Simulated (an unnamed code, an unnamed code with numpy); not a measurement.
# ZnSe (Stilleite): band edges, effective masses and transport

Aim: where do the bands of ZnSe (Stilleite) have their extrema, how heavy are electrons and holes, and what Seebeck coefficient follows?

Main program and level: unnamed code; DFT LDA, scalar-relativistic, plane waves, PAW.

Most raw output is cut from this account.

### Step 1. The starting structure

The structure is cubic, space group F-43m (No. 216). The conventional cell has a = 5.668 Å, b = 5.668 Å, c = 5.668 Å, α = 90.00°, β = 90.00°, γ = 90.00°. Zn has 4 Se at 2.45 Å nearest. Nearest to Se lie 4 Zn at 2.45 Å. Farther neighbours and most contacts between anions are not listed.

Structure file:

```cif
data_structure
_symmetry_space_group_name_H-M 'P 1'
_symmetry_Int_Tables_number 1
_cell_length_a 4.0076
_cell_length_b 4.0076
_cell_length_c 4.0076
_cell_angle_alpha 60.000
_cell_angle_beta 60.000
_cell_angle_gamma 60.000
_cell_volume 45.51
loop_
_atom_site_label
_atom_site_type_symbol
_atom_site_fract_x
_atom_site_fract_y
_atom_site_fract_z
_atom_site_occupancy
Zn1 Zn 0.00000 0.00000 0.00000 1
Se2 Se 0.75000 0.75000 0.75000 1
```

### Step 2. A first look on a coarse mesh

A coarse mesh with broad smearing shows cheaply whether there is a gap and how far the cell is from rest. The later settings follow from it.

input.yaml

```yaml
crystal:
  lattice:
    - [0.0, 2.8338, 2.8338]
    - [2.8338, 0.0, 2.8338]
    - [2.8338, 2.8338, 0.0]
  atoms:
    - { symbol: Zn, position: [0.0, 0.0, 0.0] }
    - { symbol: Se, position: [0.75, 0.75, 0.75] }
kpoints:
  mp_grid: { grid: [6, 6, 6] }
hamiltonian:
  xc: lda
scf:
  occupations: { method: gaussian, width: 0.05 }
output:
  forces: true
  stress: true
  eigenvalues: true
```

Launch:

```
dft run input.yaml --threads 8 --pin off --max-ram 16384MiB --backend cpu --events-out ev --progress --plain --runs-dir out
```

The job ended after 0.38 s (8 threads of Arm Neoverse V2, shared host; peak memory 0.33 GiB; 1.4 s of CPU time).

Numbers from this step:

```yaml
free_energy: -8630.8177 eV
pressure: -3.373 GPa
energy_per_atom: -4315.4089 eV
volume_per_atom: 22.76 Å³/atom
vbm_k: 0, 0, 0
cbm_k: 0, 0, 0
gap_on_the_ground_state_mesh: 1.029 eV
direct_gap_on_the_ground_state_mesh: 1.029 eV
```

The cell starts stretched (-3.4 GPa), and the mesh shows a gap of 1.03 eV.

### Step 3. Run at the given cell

The cell keeps its given size, so that the results do not carry the functional's error in volume. Symmetry or small forces leave the ions in place.

input.yaml, the sections that differ from step 2:

```yaml
kpoints:
  mp_grid: { grid: [8, 8, 8] }
scf:
  occupations: { method: gaussian, width: 0.02 }
output:
  forces: true
  stress: true
  eigenvalues: true
  populations: true
# crystal, hamiltonian: as in step 2
```

It took 0.58 s on 8 threads; peak memory 0.37 GiB; 2.8 s of CPU time.

This step gave:

- free energy: -8630.8239 eV
- pressure: -3.395 GPa
- energy per atom: -4315.4119 eV
- gap on the ground-state mesh: 1.032 eV
- direct gap on the ground-state mesh: 1.032 eV

The value for the gap on the ground-state mesh stays at 1.03 eV, as in step 2 (changed since: k-mesh 8×8×8 and smearing width 0.02 eV).

### Step 4. Bands over the whole zone

Transport needs the bands over the whole zone. They are solved at fixed density on 16×16×16 points, with empty bands.

input.yaml, the sections that differ from step 3:

```yaml
kpoints:
  mp_grid: { grid: [8, 8, 8] }
  band_path:
    path:
      - [[0.0, 0.0, 0.0], [-0.5, -0.5, 0.0], [-0.375, -0.375, 0.25]]
      - [[-0.375, 0.0, 0.375], [0.0, 0.0, 0.0], [0.0, 0.0, 0.5], [-0.5, -0.25, 0.25], [-0.5, -0.5, 0.0]]
    npoints: 8
scf:
  occupations: { method: gaussian, width: 0.01 }
  n_extra_bands: 8
output:
  eigenvalues: true
  boltztrap: { nscf_kmesh: [16, 16, 16] }
checkpoint:
  read: start.run
  write: ck
  compress: false
  write_wavefunctions: false
  write_every: 100000
# crystal, hamiltonian: as in step 3
```

The job ended after 1.7 s (8 threads; peak memory 0.36 GiB).

Electronic bands along the path, in eV, zero at the Fermi level of the run; v1 is the highest filled band, c1 the lowest empty one:

| point | v3 | v2 | v1 | c1 | c2 | c3 | c4 |
| --- | --- | --- | --- | --- | --- | --- | --- |
| Γ | -0.52 | -0.52 | -0.52 | 0.52 | 5.20 | 5.20 | 5.20 |
| halfway | -3.47 | -1.78 | -1.78 | 3.28 | 3.33 | 7.41 | 7.41 |
| X | -5.34 | -2.72 | -2.72 | 2.30 | 2.81 | 9.98 | 10.57 |
| halfway | -5.32 | -3.11 | -2.61 | 2.58 | 3.41 | 9.26 | 9.86 |
| U | -5.30 | -3.64 | -2.32 | 2.92 | 4.96 | 8.36 | 8.65 |
| jump to K | -5.30 | -3.64 | -2.32 | 2.92 | 4.96 | 8.36 | 8.65 |
| halfway | -3.92 | -2.28 | -1.01 | 3.11 | 5.29 | 6.01 | 6.08 |
| Γ | -0.52 | -0.52 | -0.52 | 0.52 | 5.20 | 5.20 | 5.20 |
| halfway | -3.63 | -1.00 | -1.00 | 2.04 | 5.83 | 5.83 | 5.88 |
| L | -5.80 | -1.39 | -1.39 | 1.84 | 5.78 | 5.78 | 7.83 |
| halfway | -5.47 | -2.96 | -1.99 | 3.57 | 4.89 | 6.78 | 8.01 |
| W | -5.26 | -3.31 | -3.21 | 4.83 | 4.93 | 6.29 | 7.05 |
| halfway | -5.31 | -3.03 | -2.98 | 3.20 | 3.65 | 8.55 | 8.62 |
| X | -5.34 | -2.72 | -2.72 | 2.30 | 2.81 | 9.98 | 10.57 |

On this path the gap is direct, 1.03 eV, with the valence top at Γ and the conduction bottom at Γ.

### Step 5. Effective masses

Central differences along 13 directions give the curvature at each extremum. Two step lengths are used, which the caption names.

input.yaml, the sections that differ from step 4:

```yaml
kpoints:
  mp_grid: { grid: [8, 8, 8] }
output:
  eigenvalues: true
  eigenstates:
    kpoints:
      - [0.0, 0.0, 0.0]
      - [0.0, 0.003608106, 0.003608106]
      - [0.003608106, 0.0, 0.003608106]
      - [0.003608106, 0.003608106, 0.0]
      - [0.002551316, 0.002551316, 0.005102633]
      - [-0.002551316, 0.002551316, 0.0]
      - [0.002551316, 0.005102633, 0.002551316]
      - [-0.002551316, 0.0, 0.002551316]
      [... 98 more points cut here ...]
# crystal, hamiltonian, scf, checkpoint: as in step 4
```

Wall time 1.3 s (8 threads); peak memory 0.36 GiB.

This step gave:

- gap: 1.032 eV
- least direct gap at the extrema: 1.032 eV

Principal masses from central differences at 0.008 and 0.03 1/Å; none where several bands meet, where no mass tensor could be fitted or where the gap at the point is too small for a parabola. Band extrema:

| band | point | k1 | k2 | k3 | valleys in the zone | degeneracy | E - E_VBM (eV) | direct gap there (eV) | m1 (m_e) | m2 (m_e) | m3 (m_e) | DOS mass of one valley (m_e) | conductivity mass (m_e) | non-parabolicity (1/eV) |
| --- | --- | --- | --- | --- | --- | --- | --- | --- | --- | --- | --- | --- | --- | --- |
| conduction | Γ | 0 | 0 | 0 | 1 | 1 | 1.032 | 1.032 | 0.0785 | 0.0785 | 0.0785 | 0.0785 | 0.0785 | 0.98 |
| valence | Γ | 0 | 0 | 0 | 1 | 3 | 0 | 1.032 | - | - | - | - | - | - |

Cartesian directions of the cell. Directional masses, by row:

| band | point | branch from the edge | offset from the edge (eV) | m along 100 (m_e) | m along 010 (m_e) | m along 001 (m_e) | m along 110 (m_e) | m along 101 (m_e) | m along 011 (m_e) | m along 111 (m_e) |
| --- | --- | --- | --- | --- | --- | --- | --- | --- | --- | --- |
| conduction | Γ | 1 | 0 | 0.0785 | 0.0785 | 0.0785 | 0.0785 | 0.0785 | 0.0785 | 0.0785 |
| valence | Γ | 1 | 0 | 0.592 | 0.592 | 0.592 | 3.24 | 3.24 | 3.24 | 1.3 |
| valence | Γ | 2 | 0 | 0.592 | 0.592 | 0.592 | 0.592 | 0.592 | 0.592 | 1.3 |
| valence | Γ | 3 | 0 | 0.0818 | 0.0818 | 0.0818 | 0.0736 | 0.0736 | 0.0736 | 0.0712 |

Band alignment, in eV, zero at the valence-band maximum:

|  | energy (eV) |
| --- | --- |
| conduction Γ | 1.03 |
| valence Γ | 0.00 |
| valence Γ | 0.00 |
| valence Γ | 0.00 |

The refined gap is 1.032 eV, within a few meV of the value on the ground-state mesh. The valence top is threefold here, which spin–orbit coupling would split.

### Step 6. Transport from the interpolated bands

Boltzmann transport with one relaxation time: doping only moves the chemical potential, and τ drops out of the Seebeck and Hall coefficients.

This step: DFT LDA, scalar-relativistic, plane waves, PAW (unnamed code with numpy post-processing).

This step gave:

```yaml
hole_density_of_states_mass_at_300_k: 1.78 m_e, all valleys
electron_density_of_states_mass_at_300_k: 0.0895 m_e, all valleys; rough where light
gap_used: 1.032 eV
```

Rigid bands, constant relaxation time; rows that the mesh does not resolve are left out; x, y and z agree. Transport, by row:

| T (K) | doping (cm^-3, + holes) | mu - E_VBM (eV) | S x (uV/K) | sigma/tau x (1/(Ω m s)) | kappa_e/tau x (W/(m K s)) | S² sigma/tau x (W/(m K² s)) | R_H, B along z (cm³/C) | Lorenz number (1e-8 V²/K²) | conductivity mass (m_e) | minority/majority carriers | mean S with tau ~ 1/DOS (uV/K) |
| --- | --- | --- | --- | --- | --- | --- | --- | --- | --- | --- | --- |
| 300 | -3.00e20 | 1.99 | -12.2 | 3.05e19 | 2.20e14 | 4.55e9 | -0.0196 | 2.4 | 0.277 | 7.30e-35 | 1.5 |
| 300 | -1.00e20 | 1.628 | -18.8 | 1.51e19 | 1.08e14 | 5.30e9 | -0.0616 | 2.39 | 0.187 | 2.60e-28 | -3.5 |
| 300 | 1.00e17 | 0.1652 | 789.2 | 4.18e15 | 2.43e10 | 2.60e9 | 78.5 | 1.94 | 0.674 | 1.90e-14 | 727.9 |
| 300 | 1.00e18 | 0.1055 | 590.9 | 4.18e16 | 2.43e11 | 1.46e10 | 7.85 | 1.94 | 0.674 | 1.90e-16 | 529.8 |
| 300 | 3.00e18 | 0.0768 | 496.5 | 1.26e17 | 7.30e11 | 3.09e10 | 2.61 | 1.94 | 0.673 | 2.00e-17 | 435.8 |
| 300 | 1.00e19 | 0.0447 | 393.7 | 4.20e17 | 2.44e12 | 6.51e10 | 0.778 | 1.93 | 0.671 | 1.80e-18 | 334.3 |
| 300 | 3.00e19 | 0.0136 | 301.5 | 1.27e18 | 7.33e12 | 1.16e11 | 0.254 | 1.92 | 0.665 | 1.80e-19 | 245.9 |
| 300 | 1.00e20 | -0.0264 | 204.5 | 4.34e18 | 2.47e13 | 1.81e11 | 0.0724 | 1.9 | 0.649 | 1.10e-20 | 161.5 |
| 300 | 3.00e20 | -0.0778 | 121.5 | 1.34e19 | 7.92e13 | 1.98e11 | 0.0221 | 1.97 | 0.629 | 5.10e-22 | 95.6 |
| 300 | 1.00e21 | -0.1825 | 55.1 | 4.32e19 | 2.97e14 | 1.31e11 | 0.00613 | 2.29 | 0.653 | 2.70e-24 | 33.2 |
| 600 | -3.00e20 | 1.984 | -24.1 | 3.01e19 | 4.42e14 | 1.76e10 | -0.0198 | 2.44 | 0.28 | 1.30e-17 | 4.3 |
| 600 | -1.00e20 | 1.62 | -35.4 | 1.48e19 | 2.13e14 | 1.86e10 | -0.0623 | 2.4 | 0.19 | 4.60e-14 | -1.3 |
| 600 | -3.00e19 | 1.344 | -63.9 | 6.13e18 | 8.33e13 | 2.50e10 | -0.21 | 2.26 | 0.138 | 3.20e-11 | -22.5 |
| 600 | -1.00e19 | 1.185 | -113.3 | 2.42e18 | 3.02e13 | 3.11e10 | -0.632 | 2.08 | 0.116 | 2.00e-9 | -65.9 |
| 600 | -3.00e18 | 1.075 | -192.3 | 7.90e17 | 9.11e12 | 2.92e10 | -2.11 | 1.92 | 0.107 | 5.70e-8 | -143 |
| 600 | -1.00e18 | 1.003 | -278.3 | 2.71e17 | 3.01e12 | 2.10e10 | -6.32 | 1.85 | 0.104 | 7.00e-7 | -228.9 |
| 600 | -1.00e17 | 0.8766 | -472.6 | 2.75e16 | 3.00e11 | 6.13e9 | -63.1 | 1.82 | 0.103 | 8.00e-5 | -423.1 |
| 600 | 1.00e17 | 0.3889 | 871.2 | 4.34e15 | 5.20e10 | 3.29e9 | 67.3 | 2 | 0.65 | 8.10e-5 | 739.3 |
| 600 | 1.00e18 | 0.2698 | 673.9 | 4.34e16 | 4.58e11 | 1.97e10 | 6.76 | 1.76 | 0.65 | 8.10e-7 | 626.8 |
| 600 | 3.00e18 | 0.2128 | 579.3 | 1.30e17 | 1.37e12 | 4.37e10 | 2.25 | 1.76 | 0.65 | 9.00e-8 | 533.1 |
| 600 | 1.00e19 | 0.1499 | 475.8 | 4.34e17 | 4.58e12 | 9.82e10 | 0.674 | 1.76 | 0.649 | 8.00e-9 | 429.9 |
| 600 | 3.00e19 | 0.0914 | 381.6 | 1.30e18 | 1.38e13 | 1.90e11 | 0.224 | 1.77 | 0.649 | 8.60e-10 | 336.8 |
| 600 | 1.00e20 | 0.0229 | 279.6 | 4.36e18 | 4.68e13 | 3.40e11 | 0.066 | 1.79 | 0.647 | 6.90e-11 | 237.6 |
| 600 | 3.00e20 | -0.0512 | 189.8 | 1.31e19 | 1.47e14 | 4.71e11 | 0.0213 | 1.87 | 0.646 | 5.50e-12 | 152.5 |
| 600 | 1.00e21 | -0.1706 | 105.7 | 4.23e19 | 5.35e14 | 4.72e11 | 0.00599 | 2.11 | 0.667 | 1.60e-13 | 72.1 |
| 900 | -1.00e20 | 1.607 | -53.6 | 1.45e19 | 3.06e14 | 4.18e10 | -0.0631 | 2.34 | 0.194 | 3.60e-9 | -5.6 |
| 900 | -3.00e19 | 1.326 | -94.5 | 5.88e18 | 1.14e14 | 5.25e10 | -0.213 | 2.15 | 0.144 | 4.50e-7 | -42.3 |
| 900 | -1.00e19 | 1.156 | -156.6 | 2.27e18 | 4.03e13 | 5.56e10 | -0.64 | 1.97 | 0.124 | 1.20e-5 | -99.5 |
| 900 | -3.00e18 | 1.026 | -244.7 | 7.29e17 | 1.23e13 | 4.36e10 | -2.13 | 1.88 | 0.116 | 2.10e-4 | -187 |
| 900 | -1.00e18 | 0.9296 | -333.6 | 2.49e17 | 4.30e12 | 2.77e10 | -6.38 | 1.92 | 0.114 | 0.0022 | -276.5 |
| 900 | -1.00e17 | 0.7596 | -471.9 | 3.08e16 | 2.33e12 | 6.87e9 | -50.3 | 8.41 | - | 0.16 | -456.8 |
| 900 | 1.00e17 | 0.6197 | 128.5 | 1.01e16 | 5.81e12 | 1.67e8 | -64.9 | 63.9 | - | 0.17 | -594.4 |
| 900 | 1.00e18 | 0.4549 | 701.6 | 4.34e16 | 2.01e12 | 2.13e10 | 5.62 | 5.15 | 0.651 | 0.0024 | -87.2 |
| 900 | 3.00e18 | 0.3697 | 626.4 | 1.28e17 | 2.50e12 | 5.03e10 | 2.08 | 2.17 | 0.659 | 2.60e-4 | 426.9 |
| 900 | 1.00e19 | 0.2758 | 525 | 4.27e17 | 6.99e12 | 1.18e11 | 0.63 | 1.82 | 0.66 | 2.40e-5 | 464.1 |
| 900 | 3.00e19 | 0.1892 | 430.8 | 1.28e18 | 2.07e13 | 2.38e11 | 0.21 | 1.79 | 0.661 | 2.60e-6 | 383.2 |
| 900 | 1.00e20 | 0.0908 | 328.2 | 4.26e18 | 6.94e13 | 4.59e11 | 0.0624 | 1.81 | 0.661 | 2.20e-7 | 282.9 |
| 900 | 3.00e20 | -0.0085 | 237 | 1.27e19 | 2.13e14 | 7.15e11 | 0.0204 | 1.86 | 0.665 | 2.00e-8 | 193.4 |
| 900 | 1.00e21 | -0.1491 | 146.2 | 4.13e19 | 7.50e14 | 8.83e11 | 0.0058 | 2.02 | 0.682 | 9.90e-10 | 105 |

Mean of the diagonal. The Seebeck coefficient by p-type doping:

| p-type doping (cm^-3) | 300 K (μV/K) | 600 K (μV/K) | 900 K (μV/K) |
| --- | --- | --- | --- |
| 1.0e17 | 789 | 871 | 128 |
| 1.0e18 | 591 | 674 | 702 |
| 3.0e18 | 496 | 579 | 626 |
| 1.0e19 | 394 | 476 | 525 |
| 3.0e19 | 302 | 382 | 431 |
| 1.0e20 | 204 | 280 | 328 |
| 3.0e20 | 122 | 190 | 237 |
| 1.0e21 | 55.1 | 106 | 146 |

Table of density of states by energy, zero at the valence-band maximum; read off at these points:

| energy (eV) | density of states (states/eV/cell) |
| --- | --- |
| -1.46 | 1.81 |
| -1.40 | 1.64 |
| -1.20 | 1.74 |
| -1.00 | 1.77 |
| -0.94 | 1.82 |
| -0.88 | 1.78 |
| -0.80 | 1.30 |
| -0.60 | 0.880 |
| -0.40 | 0.597 |
| -0.20 | 0.356 |
| 0.00 | 0.021 |
| 0.20 | 0 |
| 0.40 | 0 |
| 0.60 | 0 |
| 0.80 | 0 |
| 1.00 | 0 |
| 1.20 | 0.00900 |
| 1.40 | 0.01000 |
| 1.60 | 0.02 |
| 1.80 | 0.03 |
| 2.00 | 0.035 |
| 2.20 | 0.055 |
| 2.40 | 0.156 |
| 2.50 | 0.302 |

The hot, lightly doped rows show conduction by both carriers. Its onset is set by the gap, which a semilocal level does not get right.

Settings: bands on 16×16×16 points, 940 star functions (5 a point), sums on 99×99×99; no shift of the gap.

The thermal density-of-states mass of electrons, 0.089 mₑ, differs from 0.079 mₑ from the curvature and the valley count: the sum on the mesh is rough for so light a band.

### Step 7. Results

```
gap                                                      : 1.032 eV, direct
valence-band maximum                                     : Γ
conduction-band minimum                                  : Γ
electron masses (mₑ)                                     : 0.0785, 0.0785, 0.0785
hole masses along [100], from the top branch down (mₑ)   : 0.592, 0.592, 0.0818
hole masses along [111], from the top branch down (mₑ)   : 1.3, 1.3, 0.0712
Seebeck coefficient at 300 K, p-type 1e19 cm⁻³ (x, y, z) : 394, 394, 394 µV/K
```

In words: ZnSe (Stilleite) has a direct gap of 1.03 eV at this level, from Γ to Γ, with conductivity masses of 0.079 mₑ (from the curvature) for electrons and 0.67 mₑ (thermal average) for holes. The conduction valley is nearly isotropic. The valence top is 3-fold degenerate, so holes have several branches whose masses depend on direction. Spin–orbit coupling, left out here, would split a branch off, which lowers the hole density of states and the p-type Seebeck coefficient. At 1e20 cm⁻³ and 300 K the power factor over τ is larger for holes, by a factor of 34; equal relaxation times are assumed, which favours heavy bands. At low doping and high temperature, carriers excited across this gap cut the Seebeck coefficient and raise the Lorenz number. In a two-band k·p picture mₑ/m* = 1 + E_P/E_g, which gives a Kane energy of 12 eV: the mass scales with the gap, so a level that opens the gap makes the electrons heavier. Between 1e17 and 1e18 cm⁻³ the Seebeck coefficient of holes falls by 198 µV/K, the (k/e) ln 10 = 198 µV/K a decade of a non-degenerate gas. Semilocal functionals usually give gaps that are too small, and light masses that are too light along with them. Spin–orbit coupling is left out, which can shift and split bands of the heavier elements. The cell is held at the given size, where this functional leaves a pressure of -3.4 GPa; gaps, masses and elastic constants belong to that cell.

[Launcher and loader lines and one remark on files are left out of these logs.]

[Logs are printed without paths, hosts, clocks, repeated set-up lines and the standing remarks that a program may print on its own settings, such as how far it seeks lower states.]

[Hosts, paths, dates, database ids (printed as entryN), source tags and the programs' standing remarks are cut or masked in the printed files.]
